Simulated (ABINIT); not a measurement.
# Rb (Im-3m): phonons and their coupling to the electrons, part 4 of 5

Aim: phonons of metallic Rb (Im-3m) and how strongly they couple to the electrons.

ABINIT 10.8.3; DFT PBEsol, scalar-relativistic, plane waves, PseudoDojo norm-conserving pseudopotentials.

So far. Step 7 (Interpolated phonon bands): All branches are real along the path. Step 8 (Density of states): At 300 K the heat capacity has reached 100 % of the Dulong-Petit value. The relaxed cell has a = 5.575 Å (conventional setting).

The database entry behind the starting cell lists a temperature near 78 K, so it need not match the best structure at ambient conditions.

### 10. Electron-phonon sums

The double-delta sum over the Fermi surface is done by tetrahedra, which need no width.

The input, eph.abi:

```
# electron-phonon driver
optdriver 7
eph_task 1
getwfk_filepath "nscfo_WFK"
getddb_filepath "all_DDB"
getdvdb_filepath "all_DVDB"
ddb_ngqpt 4 4 4
eph_intmeth 2
eph_fsewin 0.15
symdynmat 0
dipdip 0
dipquad 0
quadquad 0
ph_ngqpt 12 12 12
ph_nqshift 1
ph_qshift 0.0 0.0 0.0
ph_intmeth 1
ph_smear 3.0 meV
ph_ndivsm 8
ph_nqpath 6
ph_qpath 
    0.0 0.0 0.0
    0.5 -0.5 0.5
    0.0 0.0 0.5
    0.0 0.0 0.0
    0.25 0.25 0.25
    0.5 -0.5 0.5
prtphdos 0

# basis, mesh and filling
ecut 19.0
ngkpt 16 16 16
nshiftk 1
shiftk 0.0 0.0 0.0
istwfk *1
occopt 7
tsmear 0.01
nband 10
nstep 100
diemac 1000000.0
prtebands 0
prtgsr 0

# cell and atoms
acell 9.123179014 9.123179014 9.123179014
rprim 
    -0.5773502692 0.5773502692 0.5773502692
    0.5773502692 -0.5773502692 0.5773502692
    0.5773502692 0.5773502692 -0.5773502692
ntypat 1
znucl 37
natom 1
typat 1
xred 
    0.0 0.0 0.0
pp_dirpath "./pseudo"
pseudos "Rb.upf"
```

On the command line:

```sh
mrgdv merge all_DVDB dfpt_gammao_POT1 dfpt_qo_DS1_POT1 dfpt_qo_DS1_POT2 dfpt_qo_DS2_POT1 dfpt_qo_DS2_POT2 dfpt_qo_DS3_POT1 dfpt_qo_DS3_POT3 dfpt_qo_DS4_POT1 dfpt_qo_DS5_POT1 dfpt_qo_DS6_POT1 dfpt_qo_DS6_POT3 dfpt_qo_DS7_POT1
OMP_NUM_THREADS=1 mpirun -n 4 abinit eph.abi > eph.log
```

eph.abo, the main output file:

```text
[banners, grids, parts of the stress and lines that vanish by symmetry left out]
- input  file    -> eph.abi
- output file    -> eph.abo
- root for input  files -> ephi
- root for output files -> epho

 Symmetries : space group Im -3 m (#229); Bravais cI (body-center cubic)
================================================================================
 Values of the parameters that define the memory need of the present run
     intxc =       0    ionmov =       0      iscf =       7    lmnmax =       6
     lnmax =       6     mgfft =      36  mpssoang =       3    mqgrid =    3001
     natom =       1  nloc_mem =       1    nspden =       1   nspinor =       1
    nsppol =       1      nsym =      48    n1xccc =    2501    ntypat =       1
    occopt =       7   xclevel =       2
-    mband =          10        mffmem =           1         mkmem =          37
       mpw =        2344          nfft =       46656          nkpt =         145
================================================================================
================================================================================

--------------------------------------------------------------------------------
------------- Echo of variables that govern the present computation ------------
--------------------------------------------------------------------------------
-
- outvars: echo of selected default values
-   iomode0 =  0 , fftalg0 =312 , wfoptalg0 =  0
-
- outvars: echo of global parameters not present in the input file
-  max_nthreads =    1
-
 -outvars: echo values of preprocessed input variables --------
            acell      9.1231790140E+00  9.1231790140E+00  9.1231790140E+00 Bohr
              amu      8.54678000E+01
        ddb_ngqpt        4    4    4
           dipdip           0
          dipquad           0
             ecut      1.90000000E+01 Hartree
       eph_fsewin      1.50000000E-01 Hartree
-          fftalg         312
           istwfk        1    0    0    0    0    0    0    0    1    0
                         0    0    0    0    0    0    0    0    0    0
                         0    0    0    0    0    0    0    0    0    0
                         0    0    0    0    0    0    0    0    0    0
                         0    0    0    0    0    0    0    0    0    0
                       outvar_i_n : Printing only first  50 k-points.
              ixc     -116133
              kpt      0.00000000E+00  0.00000000E+00  0.00000000E+00
                       6.25000000E-02  0.00000000E+00  0.00000000E+00
                       1.25000000E-01  0.00000000E+00  0.00000000E+00
                       1.87500000E-01  0.00000000E+00  0.00000000E+00
                       [...]
                       outvar_i_n : Printing only first  50 k-points.
         kptrlatt       16    0    0      0   16    0      0    0   16
          kptrlen      1.45970864E+02
P           mkmem          37
            natom           1
            nband          10
            ngfft          36      36      36
             nkpt         145
            nstep         100
             nsym          48
           ntypat           1
              occ      2.000000  2.000000  2.000000  2.000000  1.000000  0.000000
                       0.000000  0.000000  0.000000  0.000000
                       2.000000  2.000000  2.000000  2.000000  1.000000  0.000000
                       0.000000  0.000000  0.000000  0.000000
                       [...]
                       prtocc : prtvol=0, do not print more k-points.
           occopt           7
        optdriver           7
       ph_intmeth        1
        ph_ndivsm           8
         ph_ngqpt       12   12   12
        ph_nqpath           6
         ph_smear      1.10247967E-04 Hartree
        prtebands           0
           prtgsr           0
         prtphdos           0
         quadquad           0
            rprim     -5.7735026920E-01  5.7735026920E-01  5.7735026920E-01
                       5.7735026920E-01 -5.7735026920E-01  5.7735026920E-01
                       5.7735026920E-01  5.7735026920E-01 -5.7735026920E-01
          spgroup         229
        symdynmat        0
           symrel      1  0  0   0  1  0   0  0  1      -1  0  0   0 -1  0   0  0 -1
                      -1 -1 -1   0  0  1   0  1  0       1  1  1   0  0 -1   0 -1  0
                       0  1  0   1  0  0  -1 -1 -1       0 -1  0  -1  0  0   1  1  1
                       0  0  1  -1 -1 -1   1  0  0       0  0 -1   1  1  1  -1  0  0
                       [...]
            typat      1
              wtk        0.00024    0.00293    0.00293    0.00293    0.00293    0.00293
                         0.00293    0.00293    0.00146    0.00586    0.01172    0.01172
                         0.01172    0.01172    0.01172    0.01172    0.00586    0.01172
                         0.01172    0.01172    0.01172    0.00586    0.00586    0.01172
                       [...]
                       outvars : Printing only first  50 k-points.
            znucl       37.00000

================================================================================

 chkinp: Checking input parameters for consistency.

================================================================================
== DATASET  1 ==================================================================
-   mpi_nproc: 4, omp_nthreads: 1 (-1 if OMP is not activated)

--- !DatasetInfo
iteration_state: {dtset: 1, }
dimensions: {natom: 1, nkpt: 145, mband: 10, nsppol: 1, nspinor: 1, nspden: 1, mpw: 2344, }
cutoff_energies: {ecut:  19.0, pawecutdg:  -1.0, }
electrons: {nelect:   9.00000000E+00, charge:   0.00000000E+00, occopt:   7.00000000E+00, tsmear:   1.00000000E-02, }
meta: {optdriver: 7, eph_task: 1, }
...

 mkfilename: getwfk from: nscfo_WFK

 mkfilename: getddb from: all_DDB

 mkfilename: getdvdb from: all_DVDB

- Reading GS states from WFK file: nscfo_WFK
- Reading DDB from file: all_DDB
- Reading DVDB from file: all_DVDB

  ==== Info on the Cryst% object ====
 Real(R)+Recip(G) space primitive vectors, cartesian coordinates (Bohr,Bohr^-1):
 R(1)= -5.2672699  5.2672699  5.2672699  G(1)=  0.0000000  0.0949258  0.0949258
 R(2)=  5.2672699 -5.2672699  5.2672699  G(2)=  0.0949258  0.0000000  0.0949258
 R(3)=  5.2672699  5.2672699 -5.2672699  G(3)=  0.0949258  0.0949258  0.0000000
 Unit cell volume ucvol=  5.8454332E+02 bohr^3
 Angles (23,13,12)=  1.09471221E+02  1.09471221E+02  1.09471221E+02 degrees
 Time-reversal symmetry is present
 Reduced atomic positions [iatom, xred, symbol]:
    1)    0.0000000  0.0000000  0.0000000  Rb

 DDB file with 8 blocks has been read.
- Cannot find dielectric tensor and Born effective charges in DDB file: all_DDB
 Values initialized with zeros.
- Cannot find quadrupole tensor in DDB file: all_DDB
 Values initialized with zeros.
       Homogeneous q point set in the B.Z.
 Grid q points  :       64
  1)   0.00000000E+00  0.00000000E+00  0.00000000E+00
  2)   2.50000000E-01  0.00000000E+00  0.00000000E+00
  3)   5.00000000E-01  0.00000000E+00  0.00000000E+00
  4)  -2.50000000E-01  0.00000000E+00  0.00000000E+00
  5)   0.00000000E+00  2.50000000E-01  0.00000000E+00
  6)   2.50000000E-01  2.50000000E-01  0.00000000E+00
  7)   5.00000000E-01  2.50000000E-01  0.00000000E+00
  8)  -2.50000000E-01  2.50000000E-01  0.00000000E+00
  9)   0.00000000E+00  5.00000000E-01  0.00000000E+00
 10)   2.50000000E-01  5.00000000E-01  0.00000000E+00
 11)   5.00000000E-01  5.00000000E-01  0.00000000E+00
 12)  -2.50000000E-01  5.00000000E-01  0.00000000E+00
 13)   0.00000000E+00 -2.50000000E-01  0.00000000E+00
 14)   2.50000000E-01 -2.50000000E-01  0.00000000E+00
[...]
58)   2.50000000E-01  5.00000000E-01 -2.50000000E-01
 59)   5.00000000E-01  5.00000000E-01 -2.50000000E-01
 60)  -2.50000000E-01  5.00000000E-01 -2.50000000E-01
 61)   0.00000000E+00 -2.50000000E-01 -2.50000000E-01
 62)   2.50000000E-01 -2.50000000E-01 -2.50000000E-01
 63)   5.00000000E-01 -2.50000000E-01 -2.50000000E-01
 64)  -2.50000000E-01 -2.50000000E-01 -2.50000000E-01

 The interatomic forces have been obtained

--- Pseudopotential description ------------------------------------------------
- pspini: atom type   1  psp file is ./pseudo/Rb.upf

   3.10356095E+02                                ecore*ucvol(ha*bohr**3)
--------------------------------------------------------------------------------

 Linear tetrahedron method.
 Mesh step:  10.0 (meV) with npts: 3848
 From emin: -31.2 to emax:   7.3 (eV)
 Number of k-points in the IBZ: 145
 Fermi level:   5.26995991E-01 (eV)
 Total electron DOS at Fermi level in states/eV:   9.07720948E-01
 Total number of electrons at eF:    9.0

- Writing electron DOS to file: epho_EDOS

 ==== Fermi surface info ====
 FS integration done with tetrahedron method
 Total number of k-points in the full mesh: 4096
 For spin: 1
    Number of BZ k-points close to the Fermi surface: 4096 [100.0 %]
    Maximum number of bands crossing the Fermi level: 5
    min band: 5
    Max band: 9

 q-point =    0.000000E+00    0.000000E+00    0.000000E+00
 Mode number    Frequency (Ha)  Linewidth (Ha)  Lambda(q,n)
    1        0.000000E+00    0.000000E+00    0.000000E+00
    2        0.000000E+00    0.000000E+00    0.000000E+00
    3        0.000000E+00    0.000000E+00    0.000000E+00

 q-point =    2.500000E-01    0.000000E+00    0.000000E+00
 Mode number    Frequency (Ha)  Linewidth (Ha)  Lambda(q,n)
    1        3.133946E-05    1.021354E-10    1.340110E-03
    2        9.911337E-05   -9.794163E-12   -1.284843E-05
    3        1.555405E-04    2.323408E-07    1.237615E-01

 q-point =    5.000000E-01    0.000000E+00    0.000000E+00
 Mode number    Frequency (Ha)  Linewidth (Ha)  Lambda(q,n)
    1        4.313167E-05    9.612174E-08    6.658498E-01
    2        1.408707E-04    1.297599E-07    8.426478E-02
    3        2.242712E-04    2.802945E-07    7.181495E-02

 q-point =    2.500000E-01    2.500000E-01    0.000000E+00
 Mode number    Frequency (Ha)  Linewidth (Ha)  Lambda(q,n)
    1        8.512141E-05    3.858122E-08    6.861917E-02
    2        1.565911E-04    4.828774E-08    2.537754E-02
    3        2.050385E-04    2.020407E-07    6.193200E-02

 q-point =    2.500000E-01    2.500000E-01    2.500000E-01
 Mode number    Frequency (Ha)  Linewidth (Ha)  Lambda(q,n)
[...]
q-point =   -2.500000E-01    2.500000E-01    2.500000E-01
 Mode number    Frequency (Ha)  Linewidth (Ha)  Lambda(q,n)
[...]
3        1.566273E-04    1.995804E-07    1.048408E-01

 q-point =    5.000000E-01    5.000000E-01    2.500000E-01
 Mode number    Frequency (Ha)  Linewidth (Ha)  Lambda(q,n)
    1        1.445479E-04    3.655331E-08    2.254500E-02
    2        1.780360E-04    3.676588E-08    1.494778E-02
    3        2.158502E-04    1.416887E-07    3.919019E-02

 q-point =    5.000000E-01    5.000000E-01    5.000000E-01
 Mode number    Frequency (Ha)  Linewidth (Ha)  Lambda(q,n)
    1        2.092336E-04    3.668389E-08    1.079841E-02
    2        2.092336E-04    3.668144E-08    1.079769E-02
    3        2.092336E-04    4.507002E-08    1.326698E-02

 lambda=   0.1920

== END DATASET(S) ==============================================================
================================================================================

 -outvars: echo values of variables after computation
            acell      9.1231790140E+00  9.1231790140E+00  9.1231790140E+00 Bohr
           etotal      0.0000000000E+00
            fcart      0.0000000000E+00  0.0000000000E+00  0.0000000000E+00
           strten      0.0000000000E+00  0.0000000000E+00  0.0000000000E+00
================================================================================
```

The job ended after 30 s (4 MPI ranks of AMD EPYC 9R45, shared host).

Numbers from this step:

| Quantity | Value |
| --- | --- |
| electron-phonon coupling constant | 0.192 |
| density of states at the Fermi level | 0.9077 states/eV/cell |
| logarithmic mean frequency weighted by the coupling | 31.6 K |

Couplings of single modes at the solved wavevectors; frequencies and widths converted from Hartree. Mode couplings:

```csv
q (fractions),mode,frequency (cm⁻¹),lambda,linewidth (GHz)
0.25 0 0,1,6.9,0.0013,0
0.25 0 0,2,21.8,0,0
0.25 0 0,3,34.1,0.1238,1.53
0.5 0 0,1,9.5,0.6658,0.63
0.5 0 0,2,30.9,0.0843,0.85
0.5 0 0,3,49.2,0.0718,1.84
0.25 0.25 0,1,18.7,0.0686,0.25
0.25 0.25 0,2,34.4,0.0254,0.32
0.25 0.25 0,3,45,0.0619,1.33
0.25 0.25 0.25,1,36.8,0.0432,0.62
0.25 0.25 0.25,2,36.8,0.0432,0.62
0.25 0.25 0.25,3,36.8,0.0434,0.62
-0.25 0.25 0.25,1,31.5,0.0226,0.24
-0.25 0.25 0.25,2,31.5,0.0226,0.24
-0.25 0.25 0.25,3,34.4,0.1048,1.31
0.5 0.5 0.25,1,31.7,0.0225,0.24
0.5 0.5 0.25,2,39.1,0.0149,0.24
0.5 0.5 0.25,3,47.4,0.0392,0.93
0.5 0.5 0.5,1,45.9,0.0108,0.24
0.5 0.5 0.5,2,45.9,0.0108,0.24
0.5 0.5 0.5,3,45.9,0.0133,0.3
```

ω_log is not in the output file: it is worked out here from the mode couplings with the weights of the stars. The run also writes an interpolated α²F; it is smeared by 3 meV, which distorts soft spectra, and is not used here.

λ sums to 0.19 on the q mesh, where the acoustic modes at Γ count as zero; the strongest single coupling, 0.67, is that of mode 1 at q = (0.5 0 0) (the Gaussian sums give totals of 0.20 and 0.19).

(Part 4 of 5 ends here.)

[Host names and launcher messages were left out of these logs when they were recorded.]

[Logs are printed without paths, hosts, clocks, repeated set-up lines and the standing remarks that a program may print on its own settings, such as how far it seeks lower states.]

[Hosts, paths, dates, database ids (printed as entryN), source tags and the programs' standing remarks are cut or masked in the printed files.]
